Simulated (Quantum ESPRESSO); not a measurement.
# Grüneisen parameters and expansion of CaF2 (Fm-3m), part 4 of 8

Wanted: mode Grüneisen parameters of CaF2 and a free-energy fit over volumes.

Experimental results on record:
- heat capacity C_P per formula unit 68.7 J/mol/K near room temperature (given in “High-Throughput Prediction of Finite-Temperature Properties using the Quasi-Harmonic Approximation”, 2016, arXiv:1603.06924)

Quantum ESPRESSO 7.5; DFT LDA, scalar-relativistic, plane waves, GBRV ultrasoft pseudopotentials.

So far. Step 3 (Relaxation): After the last step pw.x solved the final cell once more on a basis chosen for it, which moves the energy without moving the atoms. Step 4 (Ground state at this cell): On a basis chosen for the relaxed cell the pressure is -0.009 GPa, small enough for phonons.

## 5. Zone-centre response

In a polar crystal the Born charges and ε∞ give the long-range dipole term that a finite supercell misses. They are those of this k-mesh and were not tested on a denser one; where the gap is small they converge slowly, and the LO modes with them.

ph.in

```
phonons
&inputph
   prefix = 'x'
   outdir = './tmp'
   fildyn = 'x.dyn'
   tr2_ph = 1.0d-18
   epsil = .true.
/
0.000000000 0.000000000 0.000000000
```

scf.in

```
&control
   calculation = 'scf'
   prefix = 'x'
   outdir = './tmp'
   pseudo_dir = './pseudo'
   tprnfor = .true.
   tstress = .true.
/
&system
   ibrav = 0
   nat = 3
   ntyp = 2
   ecutwfc = 45.0
   ecutrho = 270.0
   occupations = 'fixed'
   nbnd = 14
/
&electrons
   conv_thr = 1.0d-12
   mixing_beta = 0.7
   electron_maxstep = 100
/
ATOMIC_SPECIES
 Ca     40.0780  Ca.upf
 F      18.9984  F.upf
CELL_PARAMETERS angstrom
     0.000000000    2.663030350    2.663030350
     2.663030350    0.000000000    2.663030350
     2.663030350    2.663030350    0.000000000
ATOMIC_POSITIONS crystal
 Ca     0.000000000   0.000000000   0.000000000
 F      0.250000000   0.250000000   0.250000000
 F      0.750000000   0.750000000   0.750000000
K_POINTS automatic
 8 8 8 0 0 0
```

Command:

```sh
$ OMP_NUM_THREADS=1 mpirun -n 8 ph.x -nk 8 -in ph.in > ph.out
```

The program printed:

```text
[banner, memory and clock lines left out]
Program PHONON v.7.5

     ./tmp/x.save/

     IMPORTANT: XC functional enforced from input :
     Exchange-correlation= PZ
                           (   1   1   0   0   0   0   0)
     Any further DFT definition will be discarded
     Please, verify this is what you really want

     G-vector sticks info

     Check: negative core charge=   -0.000002
     Reading collected, re-writing distributed wavefunctions in ./tmp/

     Number and degeneracy of irreps per q-point
       N         xq(1)         xq(2)         xq(3)   N irreps
       1   0.000000000   0.000000000   0.000000000       3
        3   3   3

     Calculation of q =    0.0000000   0.0000000   0.0000000

     phonons

     bravais-lattice index     =            0
     lattice parameter (alat)  =       7.1169  a.u.
     unit-cell volume          =     254.8913 (a.u.)^3
     number of atoms/cell      =            3
     number of atomic types    =            2
     kinetic-energy cut-off    =      45.0000  Ry
     charge density cut-off    =     270.0000  Ry
     convergence threshold     =      1.0E-18
     beta                      =       0.7000
     number of iterations used =            4
     Exchange-correlation= PZ
                           (   1   1   0   0   0   0   0)

     celldm(1)=    7.11689  celldm(2)=    0.00000  celldm(3)=    0.00000
     celldm(4)=    0.00000  celldm(5)=    0.00000  celldm(6)=    0.00000

     crystal axes: (cart. coord. in units of alat)
               a(1) = (  0.0000  0.7071  0.7071 )
               a(2) = (  0.7071  0.0000  0.7071 )
               a(3) = (  0.7071  0.7071  0.0000 )

     reciprocal axes: (cart. coord. in units 2 pi/alat)
               b(1) = ( -0.7071  0.7071  0.7071 )
               b(2) = (  0.7071 -0.7071  0.7071 )
               b(3) = (  0.7071  0.7071 -0.7071 )

     Atoms inside the unit cell:

     Cartesian axes

     site n.  atom      mass           positions (alat units)
        1  Ca     40.0780   tau(    1) = (    0.00000    0.00000    0.00000  )
        2  F      18.9984   tau(    2) = (    0.35355    0.35355    0.35355  )
        3  F      18.9984   tau(    3) = (    1.06066    1.06066    1.06066  )

     Computing dynamical matrix for
                    q = (   0.0000000   0.0000000   0.0000000 )

     49 Sym.Ops. (with q -> -q+G )

     G cutoff =  346.4049  (  19195 G-vectors)     FFT grid: ( 40, 40, 40)
     G cutoff =  230.9366  (  10417 G-vectors)  smooth grid: ( 32, 32, 32)
     number of k points=    29
                       cart. coord. in units 2pi/alat
        k(    1) = (   0.0000000   0.0000000   0.0000000), wk =   0.0039062
        k(    2) = (   0.0883883   0.0883883  -0.0883883), wk =   0.0312500
        k(    3) = (   0.1767767   0.1767767  -0.1767767), wk =   0.0312500
        k(    4) = (   0.2651650   0.2651650  -0.2651650), wk =   0.0312500
        k(    5) = (  -0.3535534  -0.3535534   0.3535534), wk =   0.0156250
        k(    6) = (   0.1767767   0.0000000   0.0000000), wk =   0.0234375
        k(    7) = (   0.2651650   0.0883883  -0.0883883), wk =   0.0937500
        k(    8) = (   0.3535534   0.1767767  -0.1767767), wk =   0.0937500
        k(    9) = (  -0.2651650  -0.4419417   0.4419417), wk =   0.0937500
        k(   10) = (  -0.1767767  -0.3535534   0.3535534), wk =   0.0937500
        k(   11) = (  -0.0883883  -0.2651650   0.2651650), wk =   0.0937500
        k(   12) = (   0.0000000  -0.1767767   0.1767767), wk =   0.0468750
        k(   13) = (   0.3535534   0.0000000   0.0000000), wk =   0.0234375
        k(   14) = (   0.4419417   0.0883883  -0.0883883), wk =   0.0937500
        k(   15) = (  -0.1767767  -0.5303301   0.5303301), wk =   0.0937500
        k(   16) = (  -0.0883883  -0.4419417   0.4419417), wk =   0.0937500
[...]
k(   22) = (   0.3535534   0.1767767   0.0000000), wk =   0.0937500
        k(   23) = (  -0.2651650  -0.4419417   0.6187184), wk =   0.1875000
        k(   24) = (  -0.1767767  -0.3535534   0.5303301), wk =   0.0937500
        k(   25) = (  -0.1767767  -0.5303301   0.7071068), wk =   0.0937500
        k(   26) = (  -0.0883883  -0.4419417   0.6187184), wk =   0.1875000
        k(   27) = (   0.0000000  -0.3535534   0.5303301), wk =   0.0937500
        k(   28) = (  -0.7071068   0.1767767  -0.0000000), wk =   0.0468750
        k(   29) = (  -0.7071068   0.3535534   0.0000000), wk =   0.0234375

     PseudoPot. # 1 for Ca read from file:
     ./pseudo/Ca.upf
     Pseudo is Ultrasoft + core correction, Zval = 10.0
     Using radial grid of  845 points,  6 beta functions with:
                l(1) =   0
                l(2) =   0
                l(3) =   1
                l(4) =   1
                l(5) =   2
                l(6) =   2
     Q(r) pseudized with  8 coefficients,  rinner =    1.500   1.500   1.500
                                                       1.500   1.500

     PseudoPot. # 2 for F  read from file:
     ./pseudo/F.upf
     Pseudo is Ultrasoft, Zval =  7.0
     Using radial grid of  799 points,  4 beta functions with:
                l(1) =   0
                l(2) =   0
                l(3) =   1
                l(4) =   1
     Q(r) pseudized with  8 coefficients,  rinner =    0.950   0.950   0.950

     Mode symmetry, O_h (m-3m)  point group:

     Electric field:
     Dielectric constant
     Born effective charges as d Force / d E

     Atomic displacements:
     There are    3 irreducible representations

     Representation     1      3 modes -  To be done

     Representation     2      3 modes -  To be done

     Representation     3      3 modes -  To be done

     Alpha used in Ewald sum =   2.6000

     Electric Fields Calculation

      thresh= 1.000E-02 alpha_mix =  0.700 |ddv_scf|^2 =  2.577E-08

      thresh= 1.605E-05 alpha_mix =  0.700 |ddv_scf|^2 =  2.855E-09

      thresh= 5.343E-06 alpha_mix =  0.700 |ddv_scf|^2 =  4.737E-11

      thresh= 6.883E-07 alpha_mix =  0.700 |ddv_scf|^2 =  8.620E-13

      thresh= 9.285E-08 alpha_mix =  0.700 |ddv_scf|^2 =  8.808E-15

      thresh= 9.385E-09 alpha_mix =  0.700 |ddv_scf|^2 =  1.416E-17

      thresh= 3.763E-10 alpha_mix =  0.700 |ddv_scf|^2 =  5.759E-19

     End of electric fields calculation

          Dielectric constant in cartesian axis

          (       2.362648660      -0.000000000      -0.000000000 )
          (      -0.000000000       2.362648660      -0.000000000 )
          (      -0.000000000      -0.000000000       2.362648660 )

          Effective charges (d Force / dE) in cartesian axis without acoustic sum rule applied (asr)

           atom    1  Ca    Mean Z*:        2.37754
      Ex  (        2.37754       -0.00000       -0.00000 )
      Ey  (       -0.00000        2.37754       -0.00000 )
      Ez  (        0.00000       -0.00000        2.37754 )
           atom    2  F     Mean Z*:       -1.18822
      Ex  (       -1.18822        0.00000        0.00000 )
      Ey  (       -0.00000       -1.18822        0.00000 )
      Ez  (        0.00000        0.00000       -1.18822 )
           atom    3  F     Mean Z*:       -1.18822
      Ex  (       -1.18822        0.00000        0.00000 )
      Ey  (        0.00000       -1.18822        0.00000 )
      Ez  (        0.00000        0.00000       -1.18822 )

          Effective charges Sum: Mean:        0.00111
              0.00111        0.00000        0.00000
              0.00000        0.00111        0.00000
              0.00000        0.00000        0.00111

          Effective charges (d Force / dE) in cartesian axis with asr applied:
           atom    1  Ca    Mean Z*:        2.37717
      E*x (        2.37717       -0.00000       -0.00000 )
      E*y (       -0.00000        2.37717       -0.00000 )
      E*z (       -0.00000       -0.00000        2.37717 )
           atom    2  F     Mean Z*:       -1.18858
      E*x (       -1.18858       -0.00000        0.00000 )
      E*y (       -0.00000       -1.18858        0.00000 )
      E*z (        0.00000        0.00000       -1.18858 )
           atom    3  F     Mean Z*:       -1.18858
      E*x (       -1.18858        0.00000        0.00000 )
      E*y (        0.00000       -1.18858       -0.00000 )
      E*z (        0.00000       -0.00000       -1.18858 )

     Representation #   1 modes #   1   2   3

     Self-consistent Calculation

      thresh= 1.000E-02 alpha_mix =  0.700 |ddv_scf|^2 =  1.218E-06

      thresh= 1.104E-04 alpha_mix =  0.700 |ddv_scf|^2 =  1.285E-09

      thresh= 3.584E-06 alpha_mix =  0.700 |ddv_scf|^2 =  1.481E-11

      thresh= 3.848E-07 alpha_mix =  0.700 |ddv_scf|^2 =  6.504E-14

      thresh= 2.550E-08 alpha_mix =  0.700 |ddv_scf|^2 =  1.168E-16

      thresh= 1.081E-09 alpha_mix =  0.700 |ddv_scf|^2 =  1.167E-18

      thresh= 1.080E-10 alpha_mix =  0.700 |ddv_scf|^2 =  2.288E-20

     End of self-consistent calculation

     Convergence has been achieved

     Representation #   2 modes #   4   5   6

     Self-consistent Calculation

      thresh= 1.000E-02 alpha_mix =  0.700 |ddv_scf|^2 =  6.881E-07

      thresh= 8.295E-05 alpha_mix =  0.700 |ddv_scf|^2 =  5.168E-09

[...]
thresh= 7.457E-10 alpha_mix =  0.700 |ddv_scf|^2 =  3.692E-19

     End of self-consistent calculation

     Convergence has been achieved

     Representation #   3 modes #   7   8   9

     Self-consistent Calculation

      thresh= 1.000E-02 alpha_mix =  0.700 |ddv_scf|^2 =  1.225E-06

      thresh= 1.107E-04 alpha_mix =  0.700 |ddv_scf|^2 =  1.251E-07

      thresh= 3.537E-05 alpha_mix =  0.700 |ddv_scf|^2 =  6.777E-10

      thresh= 2.603E-06 alpha_mix =  0.700 |ddv_scf|^2 =  1.044E-12

      thresh= 1.022E-07 alpha_mix =  0.700 |ddv_scf|^2 =  6.079E-15

      thresh= 7.797E-09 alpha_mix =  0.700 |ddv_scf|^2 =  3.188E-17

      thresh= 5.646E-10 alpha_mix =  0.700 |ddv_scf|^2 =  6.877E-19

     End of self-consistent calculation

     Convergence has been achieved

     Number of q in the star =    1
     List of q in the star:
          1   0.000000000   0.000000000   0.000000000

          Dielectric constant in cartesian axis

          (       2.362648660      -0.000000000      -0.000000000 )
          (      -0.000000000       2.362648660      -0.000000000 )
          (      -0.000000000      -0.000000000       2.362648660 )

          Effective charges (d Force / dE) in cartesian axis without acoustic sum rule applied (asr)

           atom    1  Ca    Mean Z*:        2.37754
      Ex  (        2.37754       -0.00000       -0.00000 )
      Ey  (       -0.00000        2.37754       -0.00000 )
      Ez  (        0.00000       -0.00000        2.37754 )
           atom    2  F     Mean Z*:       -1.18822
      Ex  (       -1.18822        0.00000        0.00000 )
      Ey  (       -0.00000       -1.18822        0.00000 )
      Ez  (        0.00000        0.00000       -1.18822 )
           atom    3  F     Mean Z*:       -1.18822
      Ex  (       -1.18822        0.00000        0.00000 )
      Ey  (        0.00000       -1.18822        0.00000 )
      Ez  (        0.00000        0.00000       -1.18822 )

          Effective charges Sum: Mean:        0.00111
              0.00111        0.00000        0.00000
              0.00000        0.00111        0.00000
              0.00000        0.00000        0.00111

          Effective charges (d Force / dE) in cartesian axis with asr applied:
           atom    1  Ca    Mean Z*:        2.37717
      E*x (        2.37717       -0.00000       -0.00000 )
      E*y (       -0.00000        2.37717       -0.00000 )
      E*z (       -0.00000       -0.00000        2.37717 )
           atom    2  F     Mean Z*:       -1.18858
      E*x (       -1.18858       -0.00000        0.00000 )
      E*y (       -0.00000       -1.18858        0.00000 )
      E*z (        0.00000        0.00000       -1.18858 )
           atom    3  F     Mean Z*:       -1.18858
      E*x (       -1.18858        0.00000        0.00000 )
      E*y (        0.00000       -1.18858       -0.00000 )
      E*z (        0.00000       -0.00000       -1.18858 )

     Diagonalizing the dynamical matrix

     q = (    0.000000000   0.000000000   0.000000000 )

 **************************************************************************
     freq (    1) =      -0.330243 [THz] =     -11.015720 [cm-1]
     freq (    2) =      -0.330243 [THz] =     -11.015720 [cm-1]
     freq (    3) =      -0.330243 [THz] =     -11.015720 [cm-1]
     freq (    4) =       8.348375 [THz] =     278.471802 [cm-1]
     freq (    5) =       8.348375 [THz] =     278.471802 [cm-1]
     freq (    6) =       8.348375 [THz] =     278.471802 [cm-1]
     freq (    7) =      10.157845 [THz] =     338.829254 [cm-1]
     freq (    8) =      10.157845 [THz] =     338.829254 [cm-1]
     freq (    9) =      10.157845 [THz] =     338.829254 [cm-1]
 **************************************************************************

     Mode symmetry, O_h (m-3m)  point group:

     freq (   1-   3) =        -11.0  [cm-1]   --> T_1u G_15  G_4- I
     freq (   4-   6) =        278.5  [cm-1]   --> T_1u G_15  G_4- I
     freq (   7-   9) =        338.8  [cm-1]   --> T_2g G_25' G_5+ R
```

Wall time 71 s (8 MPI ranks of Intel Xeon at 2.70GHz, shared host).

ε∞:

```
2.36 0.00 0.00
0.00 2.36 0.00
0.00 0.00 2.36
```

Born charge (rows field, columns displacement), before the sum rule (e), principal values of the symmetric part by kind of site:

```csv
atom,atoms with these values,low,middle,high,mean
Ca1,1,2.38,2.38,2.38,2.38
F2,2,-1.19,-1.19,-1.19,-1.19
```

In full for Ca1:

```
2.38 0.00 0.00
0.00 2.38 0.00
0.00 0.00 2.38
```

The Born charges sum to zero within 0.0011 e; the rest is removed before use. Acoustic frequencies in this log differ from zero by the error of the sum rule, which ph.x does not impose.

(Part 4 of 8 ends here.)

[Logs are printed without paths, hosts, clocks, repeated set-up lines and the standing remarks that a program may print on its own settings, such as how far it seeks lower states.]

[Hosts, paths, dates, database ids (printed as entryN), source tags and the programs' standing remarks are cut or masked in the printed files.]

[A step with changed settings may run another functional than the one named; its input shows which.]

[Of the runs on displaced cells, only some may be shown.]
